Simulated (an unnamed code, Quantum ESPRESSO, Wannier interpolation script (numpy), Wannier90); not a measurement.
# PdRh: spin Hall conductivity from Wannier functions, part 2 of 3

How well does PdRh turn a charge current into a spin current?

Quantum ESPRESSO and Wannier90; PBE, plane waves, spinors with spin–orbit coupling; Wannier interpolation.

So far. Step 2 (SCF on spinors): The run, held to time reversal, converged; its Fermi energy lies at 20.20 eV on this program's zero. Step 6 (Another try): Every frozen state needs a function of its own, and at some k-point this window holds more states than there are functions. The top of the frozen window has to come down.

In doubt: a PseudoDojo file used here is known to give poor structures and forces, which bears on pressures, cells, forces and phonons.

**7. Wannier90**

Level of this step: PBE plane-wave DFT on spinors with spin-orbit coupling, PseudoDojo norm-conserving fully relativistic potentials; Wannier functions (Wannier90).

The subspace is chosen for smoothness across the zone with the frozen states kept; with no localisation steps the functions are the projections of the trial orbitals on that subspace.

The input, w.win:

```
num_wann = 36
num_bands = 74
exclude_bands = 1-16
dis_win_max = 63.66
dis_froz_max = 23.2
dis_num_iter = 100
dis_conv_tol = 1e-7
dis_mix_ratio = 0.8
num_iter = 0
conv_tol = 1e-6
conv_window = 4
num_print_cycles = 50
guiding_centres = true
spinors = true
spn_formatted = true
write_u_matrices = true
begin projections
f=0.000000,0.000000,0.000000:s;p;d
f=0.500000,0.500000,0.500000:s;p;d
end projections
begin unit_cell_cart
ang
 1.37921497 0.79629014 4.49524605
 -1.37921497 0.79629014 4.49524605
 0.00000000 -1.59258027 4.49524605
end unit_cell_cart
begin atoms_frac
Pd 0.00000000 0.00000000 0.00000000
Rh 0.50000000 0.50000000 0.50000000
end atoms_frac
mp_grid = 6 6 6
begin kpoints
 0.0000000000 0.0000000000 0.0000000000
 0.0000000000 0.0000000000 0.1666666667
 0.0000000000 0.0000000000 0.3333333333
 ... (the rest of the uniform mesh)
end kpoints
```

On the command line:

```bash
$ OMP_NUM_THREADS=1 mpirun -n 2 wannier90.x w > wannier90.out
```

Log:

```text
[excerpt: banners, tables of k-points and intermediate centres left out]
                                    SYSTEM
                                    ------
                              Lattice Vectors (Ang)
                    a_1     1.379215   0.796290   4.495246
                    a_2    -1.379215   0.796290   4.495246
                    a_3     0.000000  -1.592580   4.495246
                   Unit Cell Volume:      29.62157  (Ang^3)
                        Reciprocal-Space Vectors (Ang^-1)
                    b_1     2.277812   1.315095   0.465913
                    b_2    -2.277812   1.315095   0.465913
                    b_3    -0.000000  -2.630191   0.465913
 *----------------------------------------------------------------------------*
 |   Site       Fractional Coordinate          Cartesian Coordinate (Ang)     |
 +----------------------------------------------------------------------------+
 | pd   1   0.00000   0.00000   0.00000   |    0.00000   0.00000   0.00000    |
 | rh   1   0.50000   0.50000   0.50000   |    0.00000   0.00000   6.74287    |
 *----------------------------------------------------------------------------*
                                ------------
                                K-POINT GRID
                                ------------
             Grid size =  6 x  6 x  6      Total points =  216
 *---------------------------------- MAIN ------------------------------------*
 |  Number of Wannier Functions               :                36             |
 |  Number of Objective Wannier Functions     :                36             |
 |  Number of input Bloch states              :                74             |
[... cut ...]
  WF centre and spread    4  ( -0.000000, -0.000000, -0.000000 )     2.10365594
  WF centre and spread    5  ( -0.000000, -0.000000, -0.000000 )     2.01243601
  WF centre and spread    6  ( -0.000000,  0.000000,  0.000000 )     2.01243601
  WF centre and spread    7  ( -0.000000,  0.000000,  0.000000 )     2.01243632
  WF centre and spread    8  (  0.000000,  0.000000,  0.000000 )     2.01243632
  WF centre and spread    9  ( -0.000000, -0.000000,  0.000000 )     0.70437101
  WF centre and spread   10  (  0.000000, -0.000000, -0.000000 )     0.70437101
  WF centre and spread   11  ( -0.000000, -0.000000, -0.000000 )     0.71152617
  WF centre and spread   12  (  0.000000, -0.000000, -0.000000 )     0.71152617
  WF centre and spread   13  ( -0.000000, -0.000000, -0.000000 )     0.71152617
  WF centre and spread   14  (  0.000000, -0.000000, -0.000000 )     0.71152617
  WF centre and spread   15  ( -0.000000,  0.000000,  0.000000 )     0.70058517
  WF centre and spread   16  ( -0.000000,  0.000000,  0.000000 )     0.70058517
  WF centre and spread   17  (  0.000000,  0.000000, -0.000000 )     0.70058517
  WF centre and spread   18  (  0.000000,  0.000000, -0.000000 )     0.70058517
  WF centre and spread   19  ( -0.000000, -0.000000,  6.742869 )     2.04737960
  WF centre and spread   20  ( -0.000000, -0.000000,  6.742869 )     2.04737960
  WF centre and spread   21  ( -0.000000,  0.000000,  6.742869 )     2.21155691
  WF centre and spread   22  ( -0.000000, -0.000000,  6.742869 )     2.21155691
  WF centre and spread   23  (  0.000000,  0.000000,  6.742869 )     2.09863129
  WF centre and spread   24  ( -0.000000,  0.000000,  6.742869 )     2.09863129
  WF centre and spread   25  (  0.000000,  0.000000,  6.742869 )     2.09863166
  WF centre and spread   26  (  0.000000, -0.000000,  6.742869 )     2.09863166
  WF centre and spread   27  (  0.000000, -0.000000,  6.742869 )     0.75280195
  WF centre and spread   28  (  0.000000, -0.000000,  6.742869 )     0.75280195
  WF centre and spread   29  (  0.000000,  0.000000,  6.742869 )     0.76716015
  WF centre and spread   30  ( -0.000000, -0.000000,  6.742869 )     0.76716015
  WF centre and spread   31  (  0.000000,  0.000000,  6.742869 )     0.76716015
  WF centre and spread   32  ( -0.000000, -0.000000,  6.742869 )     0.76716015
  WF centre and spread   33  (  0.000000, -0.000000,  6.742869 )     0.74699729
  WF centre and spread   34  (  0.000000,  0.000000,  6.742869 )     0.74699729
  WF centre and spread   35  (  0.000000,  0.000000,  6.742869 )     0.74699730
  WF centre and spread   36  (  0.000000,  0.000000,  6.742869 )     0.74699730
  Sum of centres and spreads (  0.000000,  0.000000,121.371643 )    47.70100918
         Spreads (Ang^2)       Omega I      =    27.298848419
        ================       Omega D      =     0.000133846
                               Omega OD     =    20.402026589
    Final Spread (Ang^2)       Omega Total  =    47.701008854
 Writing checkpoint file w.chk... done
 *---------------------------------------------------------------------------*
 |                               PLOTTING                                    |
 *---------------------------------------------------------------------------*
 *===========================================================================*
 *===========================================================================*
 All done: wannier90 exiting
```

Read from the output:

* gauge-invariant spread: 27.30 Å²
* diagonal spread: 1.34e-4 Å²
* off-diagonal spread: 20.40 Å²
* total spread: 47.70 Å²

**8. Check of the interpolation**

Before any sum the model is held against the path.

The input, w.win:

```
(the same file with)
geninterp = true
```

On the command line:

```bash
$ OMP_NUM_THREADS=1 postw90.x w > geninterp.out
```

Log:

```text
[excerpt: banners, tables of k-points and intermediate centres left out]
                                    SYSTEM
                                    ------
                              Lattice Vectors (Ang)
                    a_1     1.379215   0.796290   4.495246
                    a_2    -1.379215   0.796290   4.495246
                    a_3     0.000000  -1.592580   4.495246
                   Unit Cell Volume:      29.62157  (Ang^3)
                        Reciprocal-Space Vectors (Ang^-1)
                    b_1     2.277812   1.315095   0.465913
                    b_2    -2.277812   1.315095   0.465913
                    b_3    -0.000000  -2.630191   0.465913
 *----------------------------------------------------------------------------*
 |   Site       Fractional Coordinate          Cartesian Coordinate (Ang)     |
 +----------------------------------------------------------------------------+
 | pd   1   0.00000   0.00000   0.00000   |    0.00000   0.00000   0.00000    |
 | rh   1   0.50000   0.50000   0.50000   |    0.00000   0.00000   6.74287    |
 *----------------------------------------------------------------------------*
 *-------------------------------- POSTW90 -----------------------------------*
 |  Number of Wannier Functions               :                36             |
 |  Number of electrons per state             :                 1             |
 |  Scissor shift applied to conduction bands :             0.000             |
 |  Number of valence bands                   :       not defined             |
 |  Fermi energy (eV)                         :             0.000             |
 |  Output verbosity (1=low, 5=high)          :                 1             |
 |  Timing Level (1=low, 5=high)              :                 1             |
[... cut ...]
 *----------------------------------------------------------------------------*
 *----------------------------------------------------------------------------*
 *------------------------Generic Band Interpolation--------------------------*
 |  Compute Properties at given k-points      :                 T             |
 |  Calculate band gradients                  :                 F             |
 |  Write data into a single file             :                 T             |
 *----------------------------------------------------------------------------*
 *---------------------------------- K-MESH ----------------------------------*
 +----------------------------------------------------------------------------+
 |                    Distance to Nearest-Neighbour Shells                    |
 |                    ------------------------------------                    |
 |          Shell             Distance (Ang^-1)          Multiplicity         |
 |          -----             -----------------          ------------         |
 +----------------------------------------------------------------------------+
 | The b-vectors are chosen automatically                                     |
 | The following shells are used:                       1,  2                 |
 +----------------------------------------------------------------------------+
 |                        Shell   # Nearest-Neighbours                        |
 |                        -----   --------------------                        |
 |                          1               2                                 |
 |                          2               6                                 |
 +----------------------------------------------------------------------------+
 | Completeness relation is fully satisfied [Eq. (B1), PRB 56, 12847 (1997)]  |
 +----------------------------------------------------------------------------+
 |                  b_k Vectors (Ang^-1) and Weights (Ang^2)                  |
 |                  ----------------------------------------                  |
 |            No.         b_k(x)      b_k(y)      b_k(z)        w_b           |
 |            ---        --------------------------------     --------        |
 +----------------------------------------------------------------------------+
 |                           b_k Directions (Ang^-1)                          |
 |                           -----------------------                          |
 |            No.           x           y           z                         |
 |            ---        --------------------------------                     |
 +----------------------------------------------------------------------------+
 Reading restart information from file w.chk :
 written on   at 23:09:21 ... done
 *---------------------------------------------------------------------------*
 |                      Generic Band Interpolation routines                  |
 *---------------------------------------------------------------------------*
 |                                All done.                                  |
 *---------------------------------------------------------------------------*
 *===========================================================================*
 *===========================================================================*
 All done: postw90 exiting
```

Wannier model against the run's bands. Electronic bands along the path, in eV, zero at the Fermi level; # counts the bands kept:

```csv
point,#17,#18,#19,#20,#21,#22,#23,#24
Γ,-1.10,-1.10,0.21,0.21,0.39,0.39,0.87,0.87
halfway,-1.23,-1.23,-0.95,-0.95,-0.13,-0.13,0.04,0.04
T,-1.50,-1.50,-1.29,-1.29,-0.58,-0.58,-0.40,-0.40
halfway,-1.04,-1.04,-0.36,-0.36,0.84,0.84,1.01,1.01
H2,-0.18,-0.18,0.21,0.21,6.82,6.82,7.07,7.07
halfway,-0.29,-0.29,0.17,0.17,6.63,6.63,6.93,6.93
H0,-0.18,-0.18,0.21,0.21,6.82,6.82,7.07,7.07
halfway,-0.18,-0.18,-0.05,-0.05,4.97,4.97,5.19,5.19
L,-0.19,-0.19,0.78,0.78,3.76,3.76,4.33,4.33
halfway,-1.28,-1.28,-0.53,-0.53,-0.18,-0.18,5.41,5.41
Γ,-1.10,-1.10,0.21,0.21,0.39,0.39,0.87,0.87
```

The same for DFT:

```
point    #17    #18    #19    #20    #21    #22    #23    #24
    Γ  -1.10  -1.10   0.21   0.21   0.39   0.39   0.87   0.87
    T  -1.50  -1.50  -1.29  -1.29  -0.58  -0.58  -0.40  -0.40
   H2  -0.18  -0.18   0.21   0.21   6.23   6.23   6.49   6.49
   H0  -0.18  -0.18   0.21   0.21   6.23   6.23   6.49   6.49
    L  -0.19  -0.19   0.78   0.78   3.55   3.55   4.08   4.08
    Γ  -1.10  -1.10   0.21   0.21   0.39   0.39   0.87   0.87
```

Numbers from this step:

| Quantity | Value |
| --- | --- |
| miss along the path near the Fermi energy, r.m.s. | 0.0045 eV |
| miss along the path near the Fermi energy, largest | 0.0559 eV |

**9. Berry-phase sums**

Now the model is summed over the zone. Several meshes show the convergence; the finer ones use the symmetry of the state to skip equivalent points.

A script takes Wannier90's subspace and gauge as they are, with no iterations of its own, and reads the exact spin matrices. Pairs of states closer than 0.02 eV are damped in the spin and orbital sums (the key broadening serves the optics alone). Meshes are rounded to multiples of the Wannier mesh, and the results are averaged over the point group, which imposes its zeros and equalities. 

The input, berry.in:

```
seed = w
model = wannier90
reduce_mesh = true
fermi_energy = 20.19635
temperature = 300
threads = 2
electrons = 19
meshes = 18 18 18  36 36 36  54 54 54
outer_window = 12.68 63.66
frozen_window = 12.68 23.2
broadening = 0.1
```

On the command line:

```bash
$ python berry.py berry.in
```

Log:

```text
Wannier interpolation of Berry-phase quantities

 bands 74, functions 36, k-points 216 (6 6 6), neighbours 8
 states in the outer window: 66 to 72; frozen: 20 to 24
 subspace: Omega_I = 27.2988 A^2 [...]; least singular value of the projections 1.49e-01; [...]; share on the trial orbitals 0.9948
 total spread 47.7010 A^2
   n      centre (A)                     spread (A^2)
   1    0.0000    0.0000    0.0000     1.9561
   2    0.0000    0.0000    0.0000     1.9561
   3    0.0000    0.0000    0.0000     2.1037
   4    0.0000    0.0000    0.0000     2.1037
   5    0.0000    0.0000    0.0000     2.0124
   6    0.0000    0.0000    0.0000     2.0124
[...]
sums are averaged over 24 operations of the point group (12 with time reversal)
 Fermi level of the model for 19 electrons at 300 K: 20.2111 eV (+15 meV from the typed one)
 model ready after 11 s

 anomalous Hall conductivity at the Fermi level (S/cm)
   mesh            T = 0: yz          zx          xy    |  T: yz          zx          xy       seconds   points summed
   18   18   18          0.0         0.0         0.0  |         0.0         0.0         0.0       8.5      5832
   36   36   36          0.0         0.0         0.0  |         0.0         0.0         0.0       9.8      6912
   54   54   54          0.0         0.0         0.0  |         0.0         0.0         0.0      25.7     18360
 mesh 18 18 18: spin Hall z:xy x:yz y:zx     957.5    1288.9    1300.9; orbital    2013.5     364.4    2657.2; Nernst   0.000   0.000   0.000
 mesh 36 36 36: spin Hall z:xy x:yz y:zx    1011.1    1339.4    1360.8; orbital    2209.5     403.3    2510.2; Nernst   0.000   0.000   0.000
 mesh 54 54 54: spin Hall z:xy x:yz y:zx    1098.8    1326.0    1330.5; orbital    2211.6     374.1    2528.1; Nernst   0.000   0.000   0.000
 largest part removed by the averaging on the shifted mesh 18 18 18 (noise of model and mesh): ahc 0, shc 187, ohc 216

 at the Fermi level, T = 300 K: states below 19.000, density of states 3.741 /eV a cell
[...]
plasma energies xx yy zz (eV):    6.916    6.916    6.957
[...]
spin Hall conductivity ((hbar/e) S/cm); rows current, columns field
   x       -27.5        0.0        0.0
             0.0       27.5     1326.0
             0.0    -1330.5        0.0
   y         0.0       27.5    -1326.0
            27.5        0.0        0.0
          1330.5        0.0        0.0
   z         0.0     1098.8        0.0
         -1098.8        0.0        0.0
             0.0        0.0        0.0
 orbital (atom-centred) Hall conductivity ((hbar/e) S/cm); rows current, columns field
   x       330.3        0.0        0.0
             0.0     -330.3      374.1
             0.0    -2528.1        0.0
   y         0.0     -330.3     -374.1
          -330.3        0.0        0.0
          2528.1        0.0        0.0
   z         0.0     2211.6        0.0
         -2211.6        0.0        0.0
             0.0        0.0        0.0
[...]
done after 55 s
```

Elapsed: 55 s, on 2 threads; peak memory 0.74 GiB; 1.7 min of CPU time.

The model follows the run's bands within 1.5 eV of the Fermi energy to 4.5 meV r.m.s. and 56 meV at worst, inside the 50 and 400 meV that were set as limits.

On the meshes from coarse to fine the spin Hall component z:xy at 300 K reads 958, 1011 and 1099 (hbar/e) S/cm. The last step changes it by about 8 %, in the same direction as the step before and not much less, so it is still drifting.

T = 300 K, mesh [54, 54, 54]. Spin Hall conductivity against shift of the Fermi energy, zero at the neutral filling; values in (hbar/e) S/cm:

| shift of the Fermi energy (eV) | z:xy | x:yz | y:zx |
| --- | --- | --- | --- |
| -1.50 | 57.3 | 62.6 | 76.6 |
| -1.40 | 145 | 229 | 166 |
| -1.35 | 116 | 285 | 201 |
| -1.25 | 37.1 | 327 | 264 |
| -1.20 | -34.9 | 289 | 247 |
| -1.10 | -29 | 122 | 102 |
| -1.00 | 161 | 127 | 130 |
| -0.95 | 209 | 166 | 175 |
| -0.85 | 292 | 229 | 250 |
| -0.75 | 376 | 309 | 350 |
| -0.70 | 421 | 342 | 405 |
| -0.60 | 598 | 437 | 528 |
| -0.55 | 719 | 520 | 590 |
| -0.45 | 964 | 666 | 696 |
| -0.35 | 1134 | 777 | 793 |
| -0.30 | 1118 | 813 | 847 |
| -0.20 | 976 | 952 | 1002 |
| -0.10 | 889 | 1140 | 1196 |
| -0.05 | 960 | 1233 | 1275 |
| 0.00 | 1099 | 1326 | 1330 |
| 0.05 | 1291 | 1361 | 1331 |
| 0.10 | 1469 | 1349 | 1294 |
| 0.20 | 1452 | 1292 | 1206 |
| 0.30 | 1372 | 1141 | 1058 |
| 0.35 | 1289 | 1030 | 959 |
| 0.45 | 1167 | 820 | 787 |
| 0.55 | 954 | 600 | 585 |
| 0.60 | 854 | 519 | 507 |
| 0.70 | 714 | 407 | 399 |
| 0.75 | 658 | 368 | 362 |
| 0.85 | 551 | 360 | 358 |
| 0.95 | 393 | 279 | 276 |
| 1.00 | 342 | 263 | 261 |
| 1.10 | 283 | 240 | 238 |
| 1.20 | 245 | 223 | 222 |
| 1.25 | 229 | 218 | 217 |
| 1.35 | 206 | 206 | 205 |
| 1.40 | 196 | 204 | 202 |
| 1.50 | 178 | 214 | 212 |

Lorentzian half width 0.1 eV; sound only where both levels lie in the frozen window. The interband conductivity by photon energy:

```csv
photon energy (eV),Re xx = Re yy (S/cm),Re zz (S/cm)
0.000,5464,6859
0.200,11011,13324
0.400,13338,13464
0.600,12027,10600
0.800,8873,8259
1.000,7905,7318
1.200,7491,7228
1.400,6755,6271
1.600,5759,5529
1.800,5224,4903
2.000,5112,4619
2.200,5003,4356
2.400,4808,4481
2.600,4894,4370
2.800,4749,4555
3.000,4212,5050
3.200,3871,4702
3.400,3479,3520
3.600,3074,3112
3.800,2948,2995
4.000,2921,3018
4.200,2813,2954
4.400,2741,2760
4.600,2693,2640
4.800,2658,2610
5.000,2775,2795
5.200,2926,2985
5.400,2875,2830
5.600,2615,2587
5.800,2398,2405
6.000,2209,2192
```

(Continued in part 3 of 3.)

[Logs and program files are shortened in this print: banners, set-up blocks, solver, clock and traceback lines can be left out without a mark of their own.]

[Logs are printed without paths, hosts, clocks, repeated set-up lines and the standing remarks that a program may print on its own settings, such as how far it seeks lower states.]

[Hosts, paths, dates, database ids (printed as entryN), source tags and the programs' standing remarks are cut or masked in the printed files.]

[Where a cell is said to come from a database of computed structures, the database is the Materials Project.]

[Lattice constants of own cells that a recipe calls measured were typed without a cited source.]

[This study's Quantum ESPRESSO runs used version 7.5.]
